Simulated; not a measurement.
# Charge state −1 of V_P (site 1) in CdP2 (Pna2_1)

One charge state (−1) of a vacancy in CdP2 (Pna2_1), run in a cell of 24 host atoms with 1 P taken out.

Main program and level: unnamed code; plane-wave PAW DFT, LDA; relaxation and single points of a defect supercell at fixed charge in a uniform background.

### 1. Starting point

The cell holds 23 atoms: 8 Cd and 15 P. Cell: a = 7.382 Å, b = 11.016 Å, c = 11.121 Å, α = 39.0°, β = 69.8°, γ = 71.3°. It derives from CdP2 (space group Pna2_1). Nearest the centre at fractional (0.417, 0.680, 0.314): P18 at 2.16 Å, P16 at 2.20 Å, Cd7 at 2.53 Å, Cd6 at 2.55 Å, P14 at 3.55 Å, P13 at 3.55 Å, Cd5 at 3.73 Å, Cd8 at 3.77 Å. The cell carries charge −1.

Known beforehand: the electronic dielectric constant, (9.62, 10.11, 10.42), and the static one, (11.36, 12.08, 11.43), from a response run on this crystal (DFPT, PBEsol) at that run's own cell.

The cell's shortest repeat is 7.4 Å.

The run is spin-polarised, with the moment locked to 2 μB.

### 2. Relaxing the atoms, LDA

Each atom starts 0.05 Å or so off its site in a random direction. Forces are taken on a 2×2×2 shifted mesh. The cell holds 1 electron more than the neutral one, with a uniform background that keeps it neutral on the whole. The moment is locked at 2 μB to get this spin state; other moments, where tried, are runs of their own.

Contents of qm1_M2.relax/input.yaml:

```yaml
crystal:
  lattice:
    - [0.0, 5.33006564, 5.10757188]
    - [9.7600382, 0.0, 5.10757188]
    - [9.7600382, 5.33006564, 0.0]
  atoms:
    - { symbol: Cd, position: [0.14968593, 0.09758943, 0.25002365] }
    - { symbol: Cd, position: [0.64968593, 0.59758943, 0.75002365] }
    - { symbol: Cd, position: [0.34758943, 0.39968593, 0.25270099] }
    - { symbol: Cd, position: [0.84758943, 0.89968593, 0.75270099] }
    - { symbol: Cd, position: [0.24997635, 0.99729901, 0.85031407] }
    - { symbol: Cd, position: [0.74997635, 0.49729901, 0.35031407] }
    - { symbol: Cd, position: [0.24729901, 0.49997635, 0.65241057] }
    - { symbol: Cd, position: [0.74729901, -2.365e-05, 0.15241057] }
    - { symbol: P, position: [0.16055721, 0.43626097, 0.06991528] }
    - { symbol: P, position: [0.66055721, 0.93626097, 0.56991528] }
    - { symbol: P, position: [0.18626097, 0.91055721, 0.58326655] }
    - { symbol: P, position: [0.68626097, 0.41055721, 0.08326655] }
    - { symbol: P, position: [0.43008472, 0.16673345, 0.83944279] }
    - { symbol: P, position: [0.93008472, 0.66673345, 0.33944279] }
    - { symbol: P, position: [0.41673345, 0.68008472, 0.31373903] }
    - { symbol: P, position: [0.91673345, 0.18008472, 0.81373903] }
    - { symbol: P, position: [0.42124363, 0.98196383, 0.14015491] }
    - { symbol: P, position: [0.92124363, 0.48196383, 0.64015491] }
    - { symbol: P, position: [0.23196383, 0.67124363, 0.20663763] }
    - { symbol: P, position: [0.73196383, 0.17124363, 0.70663763] }
    - { symbol: P, position: [0.35984509, 0.04336237, 0.57875637] }
    - { symbol: P, position: [0.85984509, 0.54336237, 0.07875637] }
    - { symbol: P, position: [0.29336237, 0.60984509, 0.76803617] }
    - { symbol: P, position: [0.79336237, 0.10984509, 0.26803617] }
  supercell: [1, 1, 1]
  defects: [{ vacancy: 14 }]
total_charge: -1
basis:
  ecutwfc: 420
  xc_grid: 2
hamiltonian:
  xc: lda
  pseudopotentials: { kind: paw, paw: { folder: soft_1 }, xc_functional: pbe }
kpoints:
  mp_grid: { grid: [2, 2, 2], shift: [0.5, 0.5, 0.5] }
magnetization:
  spin_polarized: true
  initial_magnetization: 2
  spin_locking: { lock_magnetization: hard }
scf:
  occupations: { method: fixed }
  max_iter: 80
output:
  forces: true
  charged_corrections:
    epsilon: [9.62, 10.11, 10.42]
    static_epsilon: [11.36, 12.08, 11.43]
relax:
  f_tol: 0.02
  max_steps: 80
  random_displacement: { amplitude: 0.05, seed: 3832 }
checkpoint:
  write: "../qm1_M2.relax.run"
  compress: false
  write_wavefunctions: true
  write_every: 100000
```

Run with:

```sh
$ dft run input.yaml --threads 8 --pin off --max-ram 15073MiB --backend cpu --events-out ev --progress --plain --runs-dir out
```

Numbers of over 12 decimals in the logs are rounded to 6 here.

What it wrote:

```text
[... repeated set-up lines and file paths are left out, and long positions are rounded to six places ...]
Engine: dft, aarch64-unknown-linux-gnu
Pseudopotentials: kind: paw
Pseudopotential: Cd, paw, valence charge 20, recommended cutoff 420 eV (normal), soft_1/Cd.paw
Pseudopotential: P, paw, valence charge 5, recommended cutoff 420 eV (normal), soft_1/P.paw
Functional definition: SPW92
  exchange = slater_x
  correlation = pw_c
Crystal: 23 atoms, lattice volume = 531.409 Å³
Basis set: ecut = 420 eV, 10433 PW (Γ), exchange–correlation on 100×150×150 points (8 copies of the dense FFT grid, shifted against one another)
Bands: 143, of which v1, the nominal top of the filled ones, is band 118 counted from 1 (117 counted from 0)
Symmetry: 1 space group operations
k-points: 4 of 8 (time reversal used)
Non-local potential: Cd, projectors of the file, l = 0: 3, l = 1: 2, l = 2: 2, l = 3: 1
Non-local potential: P, projectors of the file, l = 0: 2, l = 1: 2, l = 2: 1
PAW form: soft (Blöchl's): semilocal exchange-correlation on the pseudo side does not see the compensation charge
PAW frozen core: Cd, regenerated for the run's functional, and the local potential with it (the file was generated under x = pbe(κ = 0.804, μ = 0.219515), c = pbe(β = 0.066725))
PAW frozen core: P, regenerated for the run's functional, and the local potential with it (the file was generated under x = pbe(κ = 0.804, μ = 0.219515), c = pbe(β = 0.066725))
PAW one-centre angular grid: Cd, 590 points (default); XC on 64 Gauss nodes
PAW one-centre angular grid: P, 110 points (default); XC on 64 Gauss nodes
Initial density: superposition of atomic densities (chi_scale 0.1, normalization cell)
Starting moments: Σ|m| = 2 μB on 23 of 23 sites
Initial wavefunctions: pseudopotential atomic-orbital guess
Functional: x = slater, c = lda
SCF iter   1: F=—  HF=-75832.587594 eV  |F-HF|=—  |Δ(HF+E_count)|=         —  Δρ=3.05e-2 (↑3.05e-2 ↓2.63e-2)  dr2=2.70e1  dr2_m=6.63e-2  M=2.000 μB ∫|m|=2.000 μB  β_m=0.30  ethr=3.10e-3  ⟨swp⟩=6.0  Hψ=4188  notcnv=0  defer=171
preconditioner: auto → Resta (q_TF=auto, 2.383 Å⁻¹)  ε∞=6.3  [insulator: Δε(μ)=0.152 eV  Ē_g=9.190 eV  n_scr=112 (ndim 8)  ℏωp=21.1 eV  f_vac=0.022  ε∞_Penn≈6.3]
spin=Collinear: Resta preconditioning applied to the charge; magnetization (m = ρ↑ − ρ↓) channel mixes plain (no charge-response kernel on spin).
SCF iter   2: F=—  HF=-75827.148029 eV  |F-HF|=—  |Δ(HF+E_count)|=    5.44e0  Δρ=1.71e-2 (↑1.71e-2 ↓1.49e-2)  dr2=9.09e0  dr2_m=4.13e-2  M=2.000 μB ∫|m|=2.000 μB  β_m=0.48  ethr=3.10e-3  ⟨swp⟩=2.8  Hψ=1893  notcnv=0  defer=182
SCF iter   3: F=—  HF=-75824.435934 eV  |F-HF|=—  |Δ(HF+E_count)|=    2.71e0  Δρ=4.93e-3 (↑4.88e-3 ↓4.93e-3)  dr2=5.41e-1  dr2_m=6.04e-3  M=2.000 μB ∫|m|=2.001 μB  β_m=0.59  ethr=3.10e-3  ⟨swp⟩=3.9  Hψ=1944  notcnv=0  defer=179
SCF iter   4: F=—  HF=-75824.277338 eV  |F-HF|=—  |Δ(HF+E_count)|=   1.59e-1  Δρ=1.21e-3 (↑1.14e-3 ↓1.21e-3)  dr2=2.93e-2  dr2_m=3.34e-4  M=2.000 μB ∫|m|=2.003 μB  β_m=0.77  ethr=2.29e-4  ⟨swp⟩=3.8  Hψ=2224  notcnv=0  defer=182
SCF iter   5: F=—  HF=-75824.275487 eV  |F-HF|=—  |Δ(HF+E_count)|=   1.85e-3  Δρ=2.80e-4 (↑2.69e-4 ↓2.80e-4)  dr2=2.37e-3  dr2_m=5.47e-6  M=2.000 μB ∫|m|=2.004 μB  β_m=0.86  ethr=1.24e-5  ⟨swp⟩=3.9  Hψ=1889  notcnv=0  defer=184
SCF iter   6: F=—  HF=-75824.275891 eV  |F-HF|=—  |Δ(HF+E_count)|=   4.04e-4  Δρ=1.54e-4 (↑1.52e-4 ↓1.54e-4)  dr2=6.00e-4  dr2_m=9.57e-7  M=2.000 μB ∫|m|=2.005 μB  β_m=0.82  ethr=1.01e-6  ⟨swp⟩=2.0  Hψ=1999  notcnv=0  defer=184
SCF iter   7: F=—  HF=-75824.275827 eV  |F-HF|=—  |Δ(HF+E_count)|=   6.47e-5  Δρ=4.88e-5 (↑4.88e-5 ↓4.86e-5)  dr2=6.47e-5  dr2_m=1.53e-7  M=2.000 μB ∫|m|=2.005 μB  β_m=0.87  ethr=2.54e-7  ⟨swp⟩=2.0  Hψ=1913  notcnv=0  defer=184
SCF iter   8: F=-75824.275827 eV  HF=-75824.275830 eV  |F-HF|=2.47e-6  |Δ(HF+E_count)|=   3.11e-6  Δρ=1.13e-5 (↑1.13e-5 ↓1.13e-5)  dr2=5.23e-6  dr2_m=2.25e-8  M=2.000 μB ∫|m|=2.005 μB  ethr=4.24e-9  ⟨swp⟩=5.5  Hψ=3635  notcnv=0
SCF 1 converged in 8 iterations: F = -75824.275827 eV  dr2 = 5.23e-6
  greatest PAW one-centre occupation: 1.001 electrons in one spin orbital (limit 2), on the Cd atom at site 0 (counted from 0), in its partial waves of l = 0
relax step   1: F+E_penalty+E_count = -75824.27582722 eV  Δ(F+E_penalty+E_count) = +0.000e0 eV  max|allowed force component| = 1.043e0 eV/Å  Δτ_max = 0.0000 Å  (8 SCF iters, dr2 threshold 1.00e-5 eV, accepted)
[... the SCF cycles and remarks between the steps are left out from here to the last step ...]
relax step   2: F+E_penalty+E_count = -75824.77829267 eV  Δ(F+E_penalty+E_count) = -5.025e-1 eV  max|allowed force component| = 4.135e-1 eV/Å  Δτ_max = 0.1778 Å  (6 SCF iters, dr2 threshold 6.80e-5 eV, accepted)
relax step   3: F+E_penalty+E_count = -75824.89206391 eV  Δ(F+E_penalty+E_count) = -1.138e-1 eV  max|allowed force component| = 9.763e-2 eV/Å  Δτ_max = 0.1800 Å  (7 SCF iters, dr2 threshold 1.07e-5 eV, accepted)
relax step   4: F+E_penalty+E_count = -75824.91054913 eV  Δ(F+E_penalty+E_count) = -1.849e-2 eV  max|allowed force component| = 6.917e-2 eV/Å  Δτ_max = 0.1041 Å  (6 SCF iters, dr2 threshold 5.96e-7 eV, accepted)
relax step   5: F+E_penalty+E_count = -75824.93126611 eV  Δ(F+E_penalty+E_count) = -2.072e-2 eV  max|allowed force component| = 6.238e-2 eV/Å  Δτ_max = 0.1956 Å  (8 SCF iters, accepted)
relax step   6: F+E_penalty+E_count = -75824.94504996 eV  Δ(F+E_penalty+E_count) = -1.378e-2 eV  max|allowed force component| = 8.855e-2 eV/Å  Δτ_max = 0.1950 Å  (7 SCF iters, dr2 threshold 1.95e-6 eV, accepted)
relax step   7: F+E_penalty+E_count = -75824.96039876 eV  Δ(F+E_penalty+E_count) = -1.535e-2 eV  max|allowed force component| = 1.335e-1 eV/Å  Δτ_max = 0.1964 Å  (7 SCF iters, dr2 threshold 6.38e-6 eV, accepted)
relax step   8: F+E_penalty+E_count = -75824.96608707 eV  Δ(F+E_penalty+E_count) = -5.688e-3 eV  max|allowed force component| = 1.670e-1 eV/Å  Δτ_max = 0.1962 Å  (6 SCF iters, dr2 threshold 1.78e-5 eV, accepted)
relax step   9: F+E_penalty+E_count = -75824.97633121 eV  Δ(F+E_penalty+E_count) = -1.024e-2 eV  max|allowed force component| = 9.660e-2 eV/Å  Δτ_max = 0.0921 Å  (5 SCF iters, dr2 threshold 2.79e-5 eV, accepted)
relax step  10: F+E_penalty+E_count = -75824.97409942 eV  Δ(F+E_penalty+E_count) = +2.232e-3 eV  max|allowed force component| = 1.806e-1 eV/Å  Δτ_max = 0.0461 Å  (5 SCF iters, dr2 threshold 3.12e-6 eV, rejected (line search))
SCF iter   1: F=—  HF=-75824.981874 eV  |F-HF|=—  |Δ(HF+E_count)|=         —  Δρ=5.77e-4 (↑5.77e-4 ↓5.14e-4)  dr2=6.20e-3  dr2_m=7.54e-5  M=2.000 μB ∫|m|=2.004 μB  β_m=0.30  ethr=2.55e-5  ⟨swp⟩=6.5  Hψ=2597  notcnv=0  defer=184
SCF iter   2: F=—  HF=-75824.980897 eV  |F-HF|=—  |Δ(HF+E_count)|=   9.76e-4  Δρ=4.04e-4 (↑4.04e-4 ↓3.67e-4)  dr2=2.85e-3  dr2_m=3.88e-5  M=2.000 μB ∫|m|=2.004 μB  β_m=0.62  ethr=2.63e-6  ⟨swp⟩=2.0  Hψ=1466  notcnv=0  defer=184
SCF iter   3: F=—  HF=-75824.980141 eV  |F-HF|=—  |Δ(HF+E_count)|=   7.56e-4  Δρ=5.33e-5 (↑5.03e-5 ↓5.33e-5)  dr2=4.81e-5  dr2_m=7.03e-7  M=2.000 μB ∫|m|=2.004 μB  β_m=0.73  ethr=1.21e-6  ⟨swp⟩=2.0  Hψ=1658  notcnv=0  defer=184
SCF iter   4: F=—  HF=-75824.980477 eV  |F-HF|=—  |Δ(HF+E_count)|=   3.36e-4  Δρ=1.72e-5 (↑1.63e-5 ↓1.72e-5)  dr2=6.66e-6  dr2_m=6.07e-8  M=2.000 μB ∫|m|=2.004 μB  β_m=0.78  ethr=2.04e-8  ⟨swp⟩=2.8  Hψ=1716  notcnv=0  defer=184
SCF iter   5: F=—  HF=-75824.980477 eV  |F-HF|=—  |Δ(HF+E_count)|=   5.03e-7  Δρ=4.93e-6 (↑4.85e-6 ↓4.93e-6)  dr2=9.04e-7  dr2_m=2.00e-9  M=2.000 μB ∫|m|=2.004 μB  β_m=0.81  ethr=2.82e-9  ⟨swp⟩=2.0  Hψ=1844  notcnv=0  defer=184
SCF iter   6: F=—  HF=-75824.980477 eV  |F-HF|=—  |Δ(HF+E_count)|=   2.75e-8  Δρ=2.08e-6 (↑2.00e-6 ↓2.08e-6)  dr2=1.27e-7  dr2_m=5.11e-10  M=2.000 μB ∫|m|=2.004 μB  β_m=0.90  ethr=3.83e-10  ⟨swp⟩=2.1  Hψ=1845  notcnv=0  defer=184
SCF iter   7: F=-75824.980477 eV  HF=-75824.980477 eV  |F-HF|=9.97e-9  |Δ(HF+E_count)|=   1.06e-8  Δρ=6.27e-7 (↑6.08e-7 ↓6.27e-7)  dr2=1.85e-8  dr2_m=2.25e-11  M=2.000 μB ∫|m|=2.004 μB  ethr=4.24e-11  ⟨swp⟩=4.8  Hψ=3548  notcnv=0
SCF 11 converged in 7 iterations: F = -75824.980477 eV  dr2 = 1.85e-8
relax step  11: F+E_penalty+E_count = -75824.98047684 eV  Δ(F+E_penalty+E_count) = -4.146e-3 eV  max|allowed force component| = 1.786e-2 eV/Å  Δτ_max = 0.0208 Å  (7 SCF iters, accepted)
NSCF: frozen V_eff on 4 k-points
the band table was solved once a step of the walk had ended and its energy, with any forces and stress, was formed, with the checks that follow a solve (5628 applications of the Hamiltonian). They found nothing against the state; [...]
SCF converged after 7 iterations
Stability checked in part: among states of this total moment the steps that led to this state did not find it unstable. No probe was made; neither looks for a lower state of another moment (fixed_total_moment; see scf.lower_state_search)
Magnetization: 2.0000 μB (119.0000 up, 117.0000 down)
Absolute magnetization: 2.0059 μB (∫|ρ↑−ρ↓|, with the PAW one-centre terms)
Spin contamination: 0.0019 ħ² per cell (⟨S²⟩ above its minimum at these occupations)
Per-site moments (μB) at R_I (Å): [(0.015711, 1.022624), (0.00768329, 1.043624), (0.014077, 1.032268), [... 20 left out ...]
Free energy (F): -75824.980477 eV
Harris-Foulkes:  -75824.980477 eV  (|F-HF|=9.97e-9)
Internal energy: -75824.980477 eV  (E = F + TS)
E sigma→0 (E₀):  -75824.980477 eV
Fermi energy:    7.924886 (↑ 8.333810, ↓ 7.202459) eV
--- Per-component energies (eV) ---
  E_band       = -4078.046974
  E_kinetic    = 4571.097703
  E_local      = -34251.152638  (includes V_loc(G=0)·N_el)
  E_nonlocal   = 1512.815470
  E_hartree    = 15581.086655
  E_xc         = -2339.270574
  E_vxc        = -2502.490089  (∫ρ·V_xc dr)
  E_paw        = -39631.215185  (= ΣΔE_a)
  E_vpaw       = -4570.497386  (= ΣTr[D̂ρ^β])
  E_aug_tail   = 0.002274  (compensation charges beyond the density's cutoff)
  E_ewald      = -21276.237011
  E_core_change = 7.892829  (= ΣΔE_core)
  E_smearing   = -0.000000  (= −TS)
  E_closure    = 0.000000  (closes the sum)
  E_deformation_potential = -12.926837  (in the stress; not in F)
  Σ components = -75824.980477   (vs F -75824.980477, Δ=0.00e0)
--- Forces (eV/Å), atoms counted from 1 ---
  atom   1  Cd    -0.00624772    -0.00016350    -0.00376651
  atom   2  Cd     0.00018192    -0.00918620    -0.00342138
  atom   3  Cd     0.00507136    -0.00598024     0.00205992
  atom   4  Cd     0.00454431    -0.00475017     0.00654214
  atom   5  Cd     0.00307796     0.01176900     0.00667718
  atom   6  Cd     0.01359389     0.00095573    -0.00739988
  atom   7  Cd    -0.00018271     0.00339305     0.00252913
  atom   8  Cd    -0.00814189    -0.00655984    -0.00532509
  atom   9  P      0.01127606    -0.00433791     0.01388144
  atom  10  P      0.00426111    -0.00135468     0.00266941
  atom  11  P      0.00732464     0.00890567    -0.00041187
  atom  12  P      0.00955882     0.00165296    -0.00450524
  atom  13  P     -0.00305970    -0.00009621     0.00166003
  atom  14  P     -0.00643397     0.00152363    -0.01347138
  atom  15  P     -0.00430406    -0.00247682    -0.00228955
  atom  16  P     -0.01097235    -0.00743281     0.01113575
  atom  17  P     -0.00399248     0.00113164     0.00292225
  atom  18  P     -0.00900742     0.00427397    -0.00510623
  atom  19  P     -0.00020490    -0.00193544    -0.00704452
  atom  20  P     -0.00218403    -0.00479216    -0.00693206
  atom  21  P     -0.01289010     0.00179631     0.00486226
  atom  22  P     -0.00911775     0.00590850    -0.00118603
  atom  23  P      0.01785975     0.00776481     0.00592264
  max |Σ_I F_I| component: 1.07e-5 eV/Å
--- Charged-cell corrections in eV (Makov–Payne, q = -1.000 e, ε = [11.360, 12.080, 11.430]) ---
  F (periodic)     = -75824.980477  (uncorrected; the corrections below are reported, never added to it)
  E_corr1          = +0.210561  (monopole, q²α_M/2ε̄L, of the cell on which ε is isotropic)
  F Makov-Payne    = -75824.769916  (F + E_corr1; no measured alignment; for a localised charge, not one spread in a band: unchecked)
  no potential alignment in this run, which stands beside a crystal: run the host's input off dft write-host-input, and read the two finished runs by dft place-levels (neither reads a slab, a wire or a sheet, whose cell leaves a vacuum)
--- Band table (eV; the first three rows and the last of 8) ---
  k-point 0 ↑: bands = ["-94.8637", "-94.7688", "-94.7652", "-94.7491", [... 135 left out ...] "11.7835", "11.8953", "12.1118", "12.1292"]
  k-point 1 ↑: bands = ["-94.8637", "-94.7688", "-94.7652", "-94.7491", [... 135 left out ...] "11.7883", "11.8807", "12.0785", "12.2376"]
  [... further k-points left out ...]
--- Relaxed structure (11 steps of the walk, 10 accepted, 0 SCFs on fresh bases) ---
  F+E_penalty+E_count = -75824.98047684 eV   max|allowed force component| = 1.786e-2 eV/Å
  atoms:
    - { symbol: Cd, position: [0.152297, 0.098757, 0.251944] }
    - { symbol: Cd, position: [0.646559, 0.592598, 0.751554] }
    - { symbol: Cd, position: [0.336437, 0.402069, 0.255945] }
    - { symbol: Cd, position: [0.847280, 0.894451, 0.761215] }
    - { symbol: Cd, position: [0.253119, 0.991921, 0.865603] }
    - { symbol: Cd, position: [0.724754, 0.478915, 0.374973] }
    - { symbol: Cd, position: [0.322814, 0.558222, 0.518517] }
    - { symbol: Cd, position: [0.739902, -0.004258, 0.162760] }
    - { symbol: P, position: [0.157412, 0.442394, 0.061364] }
    - { symbol: P, position: [0.655771, 0.932165, 0.579598] }
    - { symbol: P, position: [0.186263, 0.907632, 0.588625] }
    - { symbol: P, position: [0.679661, 0.406048, 0.089067] }
    - { symbol: P, position: [0.432196, 0.171971, 0.848660] }
    - { symbol: P, position: [0.918850, 0.660890, 0.340389] }
    - { symbol: P, position: [0.922203, 0.183108, 0.823002] }
    - { symbol: P, position: [0.417665, 0.968051, 0.157080] }
    - { symbol: P, position: [0.936608, 0.491569, 0.631751] }
    - { symbol: P, position: [0.224803, 0.665043, 0.223856] }
    - { symbol: P, position: [0.735773, 0.157180, 0.730155] }
    - { symbol: P, position: [0.355900, 0.041836, 0.587466] }
    - { symbol: P, position: [0.850838, 0.536633, 0.089047] }
    - { symbol: P, position: [0.288170, 0.609773, 0.756253] }
    - { symbol: P, position: [0.791169, 0.105815, 0.277444] }
```

The job ended after 92 s (8 threads of Arm Neoverse V2, shared host; peak memory 3 GiB).

Step by step:

```
step  energy less that of the first step (eV)  largest force component (eV/Å)
   1                                   0.0000                          1.0429
   2                                  -0.5025                          0.4135
   3                                  -0.6162                          0.0976
   4                                  -0.6347                          0.0692
   5                                  -0.6554                          0.0624
   6                                  -0.6692                          0.0886
   7                                  -0.6846                          0.1335
   8                                  -0.6903                          0.1670
   9                                  -0.7005                          0.0966
  10                                  -0.6983                          0.1806
  11                                  -0.7046                          0.0179
```

Relaxation step 10 was tried and not accepted.

The atoms that moved most (Å, from the sites as typed, ahead of the random displacement, the mean shift of all atoms taken out):

```
atom      dx      dy      dz  length
 Cd7  -0.744  -0.319   0.686   1.061
 Cd6   0.056  -0.011  -0.220   0.227
 P19   0.087   0.138  -0.050   0.170
 P22  -0.121  -0.098  -0.024   0.158
 P13   0.136   0.053   0.040   0.151
 P15   0.114   0.071   0.046   0.142
 P17   0.006   0.029   0.130   0.134
 P18   0.102   0.046  -0.066   0.130
```

Final coordinates:

```xyz
23
Lattice="0.0000 5.3301 5.1076 9.7600 0.0000 5.1076 9.7600 5.3301 0.0000" Properties=species:S:1:pos:R:3 pbc="T T T"
Cd    3.4229    2.1546    1.2823
Cd   13.1190    7.4520    6.3291
Cd    6.4222    3.1574    3.7720
Cd   16.1594    8.5734    8.8960
Cd   18.1295    5.9629    6.3591
Cd    8.3340    5.8616    6.1478
Cd   10.5090    4.4844    4.5000
Cd    1.5470    4.8112    3.7574
P     4.9167    1.1661    3.0636
P    14.7549    6.5846    8.1105
P    14.6035    4.1302    5.5871
P     4.8323    4.0974    5.5453
P     9.9614    6.8270    3.0858
P     9.7725    6.7118    8.0686
P     9.8197    9.3021    5.6455
P    10.9813    3.0634    7.0776
P    10.9637    8.3595    7.2945
P     8.6757    2.3914    4.5450
P     8.6604    7.8135    4.5608
P     6.1420    5.0282    2.0315
P     6.1067    5.0096    7.0866
P    13.3325    5.5668    4.5863
P     3.7406    5.6958    4.5814
```

The largest force component ends at 0.0179 eV/Å, within the tolerance of 0.02 eV/Å. The energy fell by 0.70 eV, counted from the randomly displaced start.

The atoms nearest to the centre after the run:

```
atom  distance (Å)
 Cd7         1.490
 P18         2.103
 P16         2.123
 Cd6         2.457
 P13         3.539
 Cd5         3.602
 P14         3.645
 P17         3.743
 Cd8         3.751
```

(Part 1 of 2 ends here.)

[Logs are printed without paths, hosts, clocks, repeated set-up lines and the standing remarks that a program may print on its own settings, such as how far it seeks lower states.]

[Hosts, paths, dates, database ids (printed as entryN), source tags and the programs' standing remarks are cut or masked in the printed files.]

[A defect's name tells the site on which it was built; relaxed atoms can leave that site.]

[For some hosts the program warned that the k-mesh of the response run may be too coarse for force constants and the static dielectric constant; such warnings are not shown here.]
